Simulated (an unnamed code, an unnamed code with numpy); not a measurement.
# BAs: the band gap under zero-point and thermal motion, part 2 of 3

Wanted: the zero-point renormalisation and temperature dependence of the gap of BAs.

unnamed code; DFT LDA, scalar-relativistic, plane waves, PAW.

So far, gap on the ground-state mesh (eV): step 2 (run at the given cell) 1.13; step 3 (effective masses) 1.13; step 6 (frozen phonon, amplitude 0.15743 amu½ Å) 0.747.

### 9. Phonons, k-mesh 10×10×10, q mesh 2×2×2

This step: DFT LDA, scalar-relativistic, plane waves, PAW (unnamed code).

input.yaml

```yaml
crystal:
  lattice:
    - [0.0, 2.3885, 2.3885]
    - [2.3885, 0.0, 2.3885]
    - [2.3885, 2.3885, 0.0]
  atoms:
    - { symbol: B, position: [0.0, 0.0, 0.0] }
    - { symbol: As, position: [0.75, 0.75, 0.75] }
kpoints:
  mp_grid: { grid: [10, 10, 10] }
hamiltonian:
  xc: lda
scf:
  occupations: { method: fixed }
output:
  eigenvalues: true
phonons:
  method: dfpt
  qmesh: [2, 2, 2]
  temperatures: { t_max: 1000, t_step: 50 }
  qpath:
    path:
      - [[0.0, 0.0, 0.0], [-0.5, -0.5, 0.0], [-0.375, -0.375, 0.25]]
      - [[-0.375, 0.0, 0.375], [0.0, 0.0, 0.0], [0.0, 0.0, 0.5], [-0.5, -0.25, 0.25], [-0.5, -0.5, 0.0]]
    npoints: 10
```

Started as:

```console
dft run input.yaml --threads 8 --pin off --max-ram 16384MiB --backend cpu --events-out ev --progress --plain --runs-dir out
```

The job ended after 21 s (8 threads of Intel Xeon at 2.70GHz, shared host; peak memory 0.7 GiB; 1.8 min of CPU time).

Numbers from this step:

| Item | Value |
| --- | --- |
| free energy | -4923.5192 eV |
| energy per atom | -2461.7596 eV |
| CBM k | 0, 0.4, 0.4 |
| ε static absent | rigid_motions_undeclared |
| lowest on path | 0 cm⁻¹ |
| zero point energy | 0.1601 eV/cell |
| unstable on mesh | no |
| share imaginary | 0 |
| highest frequency | 718.5 cm⁻¹ |
| mean frequency | 430.4 cm⁻¹ |
| phonon gap | 311.7, 615.5 cm⁻¹, widest gap in the spectrum |
| Debye temperature moment2 | 912 K, from the second moment of the spectrum |
| log mean frequency | 352 cm⁻¹ |
| gap on the ground-state mesh | 1.129 eV |
| direct gap on the ground-state mesh | 3.253 eV |

LO-TO term included. Phonon branches along the path, in cm⁻¹:

| point | branch 1 | branch 2 | branch 3 | branch 4 | branch 5 | branch 6 |
| --- | --- | --- | --- | --- | --- | --- |
| Γ | 0 | 0 | 0 | 680 | 680 | 683 |
| halfway | 127 | 127 | 219 | 653 | 653 | 704 |
| X | 192 | 192 | 313 | 615 | 615 | 719 |
| halfway | 189 | 210 | 307 | 618 | 621 | 712 |
| U | 179 | 242 | 290 | 627 | 636 | 695 |
| jump to K | 179 | 242 | 290 | 627 | 636 | 695 |
| halfway | 109 | 155 | 226 | 662 | 664 | 686 |
| Γ | 0 | 0 | 0 | 680 | 680 | 683 |
| halfway | 96 | 96 | 207 | 668 | 668 | 689 |
| L | 140 | 140 | 303 | 654 | 654 | 690 |
| halfway | 164 | 209 | 292 | 638 | 660 | 678 |
| W | 210 | 239 | 282 | 617 | 662 | 675 |
| halfway | 201 | 212 | 301 | 616 | 631 | 705 |
| X | 192 | 192 | 313 | 615 | 615 | 719 |

Tetrahedra on 22 22 22, mean over bins of 10 cm⁻¹. Table of phonon density of states by wavenumber; read off at these points:

wavenumber (cm⁻¹), phonon density of states (1/cm⁻¹/cell) and a bar:
```
        5     0.0000 
       35     0.0005 
       75     0.0026 #
      105     0.0058 ###
      145     0.0188 #########
      175     0.0195 #########
      185     0.0198 #########
      215     0.0113 #####
      245     0.0081 ####
      275     0.0128 ######
      285     0.0306 ###############
      315     0.0003 
      345     0.0000 
      385     0.0000 
      415     0.0000 
      455     0.0000 
      485     0.0000 
      515     0.0000 
      555     0.0000 
      585     0.0000 
      625     0.0234 ###########
      655     0.0632 ##############################
      685     0.0430 ####################
      695     0.0261 ############
      725     0.0000
```

On this path the spectrum ends at 719 cm⁻¹ (at X). No branch goes imaginary on this path.

### 10. Reference at rest, 16 atoms

System of this step: BAs. The structure is cubic, space group F-43m (No. 216). Conventional cell: a = 4.777 Å, b = 4.777 Å, c = 4.777 Å, α = 90.00°, β = 90.00°, γ = 90.00°. Nearest to B lie 4 As at 2.07 Å. Nearest to As lie 4 B at 2.07 Å. Farther neighbours are not listed.

input.yaml

```yaml
crystal:
  lattice:
    - [0.0, 4.777, 4.777]
    - [4.777, 0.0, 4.777]
    - [4.777, 4.777, 0.0]
  atoms:
    - { symbol: B, position: [0.0, 0.0, 0.0] }
    - { symbol: B, position: [0.5, 0.0, 0.0] }
    - { symbol: B, position: [0.0, 0.5, 0.0] }
    - { symbol: B, position: [0.5, 0.5, 0.0] }
    - { symbol: B, position: [0.0, 0.0, 0.5] }
    - { symbol: B, position: [0.5, 0.0, 0.5] }
    - { symbol: B, position: [0.0, 0.5, 0.5] }
    - { symbol: B, position: [0.5, 0.5, 0.5] }
    - { symbol: As, position: [0.375, 0.375, 0.375] }
    - { symbol: As, position: [0.875, 0.375, 0.375] }
    - { symbol: As, position: [0.375, 0.875, 0.375] }
    - { symbol: As, position: [0.875, 0.875, 0.375] }
    - { symbol: As, position: [0.375, 0.375, 0.875] }
    - { symbol: As, position: [0.875, 0.375, 0.875] }
    - { symbol: As, position: [0.375, 0.875, 0.875] }
    - { symbol: As, position: [0.875, 0.875, 0.875] }
kpoints:
  mp_grid: { grid: [3, 3, 3] }
hamiltonian:
  xc: lda
scf:
  occupations: { method: gaussian, width: 0.01 }
  n_extra_bands: 8
output:
  stress: true
  eigenvalues: true
  eigenstates:
    kpoints:
      - [0.0, 0.0, 0.0]
      - [0.0, 0.800578082, 0.800578082]
      - [0.800578082, 0.0, 0.800578082]
      - [0.800578082, 0.800578082, 0.0]
```

Elapsed: 2.8 s, on 8 threads; peak memory 0.74 GiB; 17 s of CPU time.

The run ends at a pressure of -3.90 GPa.

### 11. Displaced supercell, sign 1

All modes are displaced at once by their r.m.s. amplitudes at 0 K with random signs.

input.yaml, the sections that differ from step 10:

```yaml
crystal:
  lattice:
    - [0.0, 4.777, 4.777]
    - [4.777, 0.0, 4.777]
    - [4.777, 4.777, 0.0]
  atoms:
    - { symbol: B, position: [0.0048491962, 0.0043419518, 0.0011068812] }
    - { symbol: B, position: [0.4992171984, -0.0082353166, -0.0022913451] }
    - { symbol: B, position: [-0.0134704816, 0.511279015, 0.021837798] }
    - { symbol: B, position: [0.4919719712, 0.5096358064, 0.0005024552] }
    - { symbol: B, position: [0.0135717249, -0.0106073396, 0.5093875475] }
    - { symbol: B, position: [0.5075695863, -0.0151525619, 0.5044486566] }
    - { symbol: B, position: [0.0042388975, 0.4913552325, 0.5021888818] }
    - { symbol: B, position: [0.4863707984, 0.4991877659, 0.5017647067] }
    - { symbol: As, position: [0.383967756, 0.3804612979, 0.3664534557] }
    - { symbol: As, position: [0.8748391055, 0.3653172779, 0.3808399642] }
    - { symbol: As, position: [0.3733717246, 0.8704197898, 0.3788769379] }
    - { symbol: As, position: [0.8762614489, 0.8736686405, 0.3725766421] }
    - { symbol: As, position: [0.3700963453, 0.3736800186, 0.8750802875] }
    - { symbol: As, position: [0.8710538227, 0.3792854678, 0.8849118041] }
    - { symbol: As, position: [0.3812586915, 0.877863854, 0.8621491356] }
    - { symbol: As, position: [0.8699707994, 0.8819289682, 0.8734925418] }
# kpoints, hamiltonian, scf, output: as in step 10
```

The job ended after 6.3 s (8 threads; peak memory 1 GiB).

This step gave:

```yaml
free_energy: -39387.3771 eV
pressure: -3.256 GPa
energy_per_atom: -2461.7111 eV
```

From the run's Fermi level; bands 1 to 72 are filled. Levels at the listed points:

| k1 | k2 | k3 | band 70 (eV) | band 71 (eV) | band 72 (eV) | band 73 (eV) | band 74 (eV) | band 75 (eV) |
| --- | --- | --- | --- | --- | --- | --- | --- | --- |
| 0 | 0 | 0 | -0.8398 | -0.4804 | -0.4555 | 0.4555 | 0.5774 | 0.725 |
| 0 | 0.8006 | 0.8006 | -1.673 | -1.381 | -1.33 | 0.4479 | 1.403 | 1.55 |
| 0.8006 | 0 | 0.8006 | -1.666 | -1.38 | -1.322 | 0.4508 | 1.395 | 1.597 |
| 0.8006 | 0.8006 | 0 | -1.69 | -1.372 | -1.331 | 0.4547 | 1.417 | 1.554 |

The run ends at a pressure of -3.26 GPa.

### 12. Thermal line, sign -1

The mirror configuration, which cancels the odd orders.

input.yaml, the sections that differ from step 11:

```yaml
crystal:
  lattice:
    - [0.0, 4.777, 4.777]
    - [4.777, 0.0, 4.777]
    - [4.777, 4.777, 0.0]
  atoms:
    - { symbol: B, position: [-0.0048491962, -0.0043419518, -0.0011068812] }
    - { symbol: B, position: [0.5007828016, 0.0082353166, 0.0022913451] }
    - { symbol: B, position: [0.0134704816, 0.488720985, -0.021837798] }
    - { symbol: B, position: [0.5080280288, 0.4903641936, -0.0005024552] }
    - { symbol: B, position: [-0.0135717249, 0.0106073396, 0.4906124525] }
    - { symbol: B, position: [0.4924304137, 0.0151525619, 0.4955513434] }
    - { symbol: B, position: [-0.0042388975, 0.5086447675, 0.4978111182] }
    - { symbol: B, position: [0.5136292016, 0.5008122341, 0.4982352933] }
    - { symbol: As, position: [0.366032244, 0.3695387021, 0.3835465443] }
    - { symbol: As, position: [0.8751608945, 0.3846827221, 0.3691600358] }
    - { symbol: As, position: [0.3766282754, 0.8795802102, 0.3711230621] }
    - { symbol: As, position: [0.8737385511, 0.8763313595, 0.3774233579] }
    - { symbol: As, position: [0.3799036547, 0.3763199814, 0.8749197125] }
    - { symbol: As, position: [0.8789461773, 0.3707145322, 0.8650881959] }
    - { symbol: As, position: [0.3687413085, 0.872136146, 0.8878508644] }
    - { symbol: As, position: [0.8800292006, 0.8680710318, 0.8765074582] }
# kpoints, hamiltonian, scf, output: as in step 11
```

The job ended after 5.8 s (8 threads; peak memory 1 GiB).

Numbers from this step:

| Item | Value |
| --- | --- |
| free energy | -39387.3710 eV |
| pressure | -3.235 GPa |
| energy per atom | -2461.7107 eV |

The run ends at a pressure of -3.23 GPa.

### 13. The gap's renormalisation, supercell 2×2×2, supercell k mesh 3×3×3

Each thermal configuration displaces all atoms of the supercell along all modes at once, with r.m.s. amplitudes and random signs, and is paired with its mirror image. A pair's edges are averaged and taken against the cell at rest. The pairs give the spread. Only the first pair of displaced runs is shown.

This step: DFT LDA, scalar-relativistic, plane waves, PAW (unnamed code with numpy post-processing).

Numbers from this step:

```yaml
gap_at_rest: 1.126 eV
modes_left_out: 0
atoms: 16
zero_point_renormalisation: -78.9 meV
froehlich_term_left_out: -1.1 meV at 0 K: isotropic Froehlich term of the waves longer than the supercell, not in the shifts above
```

Fixed cell; edges from the mean electrostatic potential; means over the degenerate sets; no Froehlich term for waves longer than the supercell; rows above 0 K are left out, by a rule for cells under 30 atoms. Renormalisation, by row:

| T (K) | pairs of lines | gap shift (meV) | standard error (meV) | valence edge (meV) | conduction edge (meV) | potential energy (meV/atom) | harmonic value (meV/atom) | pressure change (GPa) |
| --- | --- | --- | --- | --- | --- | --- | --- | --- |
| 0 | 6 | -78.9 | 3.1 | 34.4 | -44.5 | 39.39 | 39.33 | 0.69 |

### 14. Phonons, k-mesh 12×12×12, q mesh 3×3×3

This step: DFT LDA, scalar-relativistic, plane waves, PAW (unnamed code).

System of this step: BAs. Symmetry: F-43m, No. 216, cubic system. The conventional cell has a = 4.777 Å, b = 4.777 Å, c = 4.777 Å, α = 90.00°, β = 90.00°, γ = 90.00°. B has 4 As at 2.07 Å nearest. Nearest to As lie 4 B at 2.07 Å. Farther neighbours are not listed.

input.yaml

```yaml
crystal:
  lattice:
    - [0.0, 2.3885, 2.3885]
    - [2.3885, 0.0, 2.3885]
    - [2.3885, 2.3885, 0.0]
  atoms:
    - { symbol: B, position: [0.0, 0.0, 0.0] }
    - { symbol: As, position: [0.75, 0.75, 0.75] }
kpoints:
  mp_grid: { grid: [12, 12, 12] }
hamiltonian:
  xc: lda
scf:
  occupations: { method: fixed }
output:
  eigenvalues: true
phonons:
  method: dfpt
  qmesh: [3, 3, 3]
  temperatures: { t_max: 1000, t_step: 50 }
  qpath:
    path:
      - [[0.0, 0.0, 0.0], [-0.5, -0.5, 0.0], [-0.375, -0.375, 0.25]]
      - [[-0.375, 0.0, 0.375], [0.0, 0.0, 0.0], [0.0, 0.0, 0.5], [-0.5, -0.25, 0.25], [-0.5, -0.5, 0.0]]
    npoints: 10
```

It took 41 s on 8 threads; peak memory 1.2 GiB; 4.1 min of CPU time.

### 15. Reference at rest, 54 atoms

System of this step: BAs. The cell holds 54 atoms: 27 B and 27 As. Its edges and angles: a = 10.134 Å, b = 10.134 Å, c = 10.134 Å, α = 60.0°, β = 60.0°, γ = 60.0°. It derives from BAs, repeated 3×3×3.

input.yaml

```yaml
crystal:
  lattice:
    - [0.0, 7.1655, 7.1655]
    - [7.1655, 0.0, 7.1655]
    - [7.1655, 7.1655, 0.0]
  atoms:
    - { symbol: B, position: [0.0, 0.0, 0.0] }
    - { symbol: B, position: [0.3333333333, 0.0, 0.0] }
    - { symbol: B, position: [0.6666666667, 0.0, 0.0] }
    - { symbol: B, position: [0.0, 0.3333333333, 0.0] }
    - { symbol: B, position: [0.3333333333, 0.3333333333, 0.0] }
    - { symbol: B, position: [0.6666666667, 0.3333333333, 0.0] }
    - { symbol: B, position: [0.0, 0.6666666667, 0.0] }
    - { symbol: B, position: [0.3333333333, 0.6666666667, 0.0] }
[... 42 atom lines left out ...]
    - { symbol: As, position: [0.9166666667, 0.5833333333, 0.9166666667] }
    - { symbol: As, position: [0.25, 0.9166666667, 0.9166666667] }
    - { symbol: As, position: [0.5833333333, 0.9166666667, 0.9166666667] }
    - { symbol: As, position: [0.9166666667, 0.9166666667, 0.9166666667] }
kpoints:
  mp_grid: { grid: [2, 2, 2] }
hamiltonian:
  xc: lda
scf:
  occupations: { method: gaussian, width: 0.01 }
  n_extra_bands: 13
output:
  stress: true
  eigenvalues: true
  eigenstates:
    kpoints:
      - [0.0, 0.0, 0.0]
      - [0.0, 0.200867123, 0.200867123]
      - [0.200867123, 0.0, 0.200867123]
      - [0.200867123, 0.200867123, 0.0]
```

Run time: 25 s. Hardware: 8 threads; peak memory 5.1 GiB.

From the run's Fermi level; bands 1 to 243 are filled. Levels at the listed points:

| k1 | k2 | k3 | band 241 (eV) | band 242 (eV) | band 243 (eV) | band 244 (eV) | band 245 (eV) | band 246 (eV) |
| --- | --- | --- | --- | --- | --- | --- | --- | --- |
| 0 | 0 | 0 | -0.6139 | -0.6139 | -0.6139 | 0.6139 | 0.6139 | 0.6139 |
| 0 | 0.2009 | 0.2009 | -1.096 | -1.044 | -1.044 | 0.5118 | 0.9008 | 1.141 |
| 0.2009 | 0 | 0.2009 | -1.096 | -1.044 | -1.044 | 0.5118 | 0.9008 | 1.141 |
| 0.2009 | 0.2009 | 0 | -1.096 | -1.044 | -1.044 | 0.5118 | 0.9008 | 1.141 |

The run ends at a pressure of -3.90 GPa.

### 16. The gap's renormalisation, supercell 3×3×3, supercell k mesh 2×2×2

This step: DFT LDA, scalar-relativistic, plane waves, PAW (unnamed code with numpy post-processing).

This step gave:

```yaml
atoms: 54
zero_point_renormalisation: -92 meV
froehlich_term_left_out: -1 meV at 0 K: isotropic Froehlich term of the waves longer than the supercell, not in the shifts above
```

### 17. Another volume, V/V0 0.985

A slightly different volume, for the modes' and the gap's change with it.

This step: DFT LDA, scalar-relativistic, plane waves, PAW (unnamed code).

System of this step: BAs. The structure is cubic, space group F-43m (No. 216). The conventional cell has a = 4.753 Å, b = 4.753 Å, c = 4.753 Å, α = 90.00°, β = 90.00°, γ = 90.00°. B has 4 As at 2.06 Å nearest. Nearest to As lie 4 B at 2.06 Å. Farther neighbours are not listed.

input.yaml

```yaml
crystal:
  lattice:
    - [0.0, 2.3764972849, 2.3764972849]
    - [2.3764972849, 0.0, 2.3764972849]
    - [2.3764972849, 2.3764972849, 0.0]
  atoms:
    - { symbol: B, position: [0.0, 0.0, 0.0] }
    - { symbol: As, position: [0.75, 0.75, 0.75] }
kpoints:
  mp_grid: { grid: [12, 12, 12] }
hamiltonian:
  xc: lda
scf:
  occupations: { method: fixed }
output:
  forces: true
  stress: true
  eigenvalues: true
```

Wall time 0.93 s (8 threads); peak memory 0.36 GiB; 3.5 s of CPU time.

Numbers from this step:

* free energy: -4923.5270 eV
* pressure: -1.885 GPa
* energy per atom: -2461.7635 eV
* volume per atom: 13.42 Å³
* gap on the ground-state mesh: 1.122 eV
* direct gap on the ground-state mesh: 3.273 eV

The run ends at a pressure of -1.89 GPa.

### 18. Band edges at this volume, V/V0 0.985

input.yaml, the sections that differ from step 17:

```yaml
scf:
  occupations: { method: gaussian, width: 0.01 }
  n_extra_bands: 8
output:
  eigenvalues: true
  eigenstates: { kpoints: [[0.0, 0.0, 0.0], [0.0, 0.400289041, 0.400289041]] }
checkpoint:
  read: start.run
  write: ck
  compress: false
  write_wavefunctions: false
  write_every: 100000
# crystal, kpoints, hamiltonian: as in step 17
```

It took 1.2 s on 8 threads; peak memory 0.38 GiB; 5.2 s of CPU time.

From the run's Fermi level; bands 1 to 9 are filled. Levels at the listed points:

| k1 | k2 | k3 | band 7 (eV) | band 8 (eV) | band 9 (eV) | band 10 (eV) | band 11 (eV) | band 12 (eV) |
| --- | --- | --- | --- | --- | --- | --- | --- | --- |
| 0 | 0 | 0 | -0.5612 | -0.5612 | -0.5612 | 2.712 | 2.712 | 2.712 |
| 0 | 0.4003 | 0.4003 | -7.869 | -4.466 | -4.466 | 0.5552 | 1.628 | 9.876 |

### 19. Phonons, k-mesh 12×12×12, q mesh 3×3×3 (run 2)

input.yaml, the sections that differ from step 18:

```yaml
scf:
  occupations: { method: fixed }
output:
  eigenvalues: true
phonons:
  method: dfpt
  qmesh: [3, 3, 3]
  temperatures: { t_max: 1000, t_step: 50 }
  qpath:
    path:
      - [[0.0, 0.0, 0.0], [-0.5, -0.5, 0.0], [-0.375, -0.375, 0.25]]
      - [[-0.375, 0.0, 0.375], [0.0, 0.0, 0.0], [0.0, 0.0, 0.5], [-0.5, -0.25, 0.25], [-0.5, -0.5, 0.0]]
    npoints: 10
# crystal, kpoints, hamiltonian: as in step 18
# checkpoint: removed
```

Elapsed: 51 s, on 8 threads; peak memory 1.2 GiB; 4.9 min of CPU time.

(Part 2 of 3 ends here.)

[Launcher and loader lines and one remark on files are left out of these logs.]

[Logs are printed without paths, hosts, clocks, repeated set-up lines and the standing remarks that a program may print on its own settings, such as how far it seeks lower states.]

[Hosts, paths, dates, database ids (printed as entryN), source tags and the programs' standing remarks are cut or masked in the printed files.]
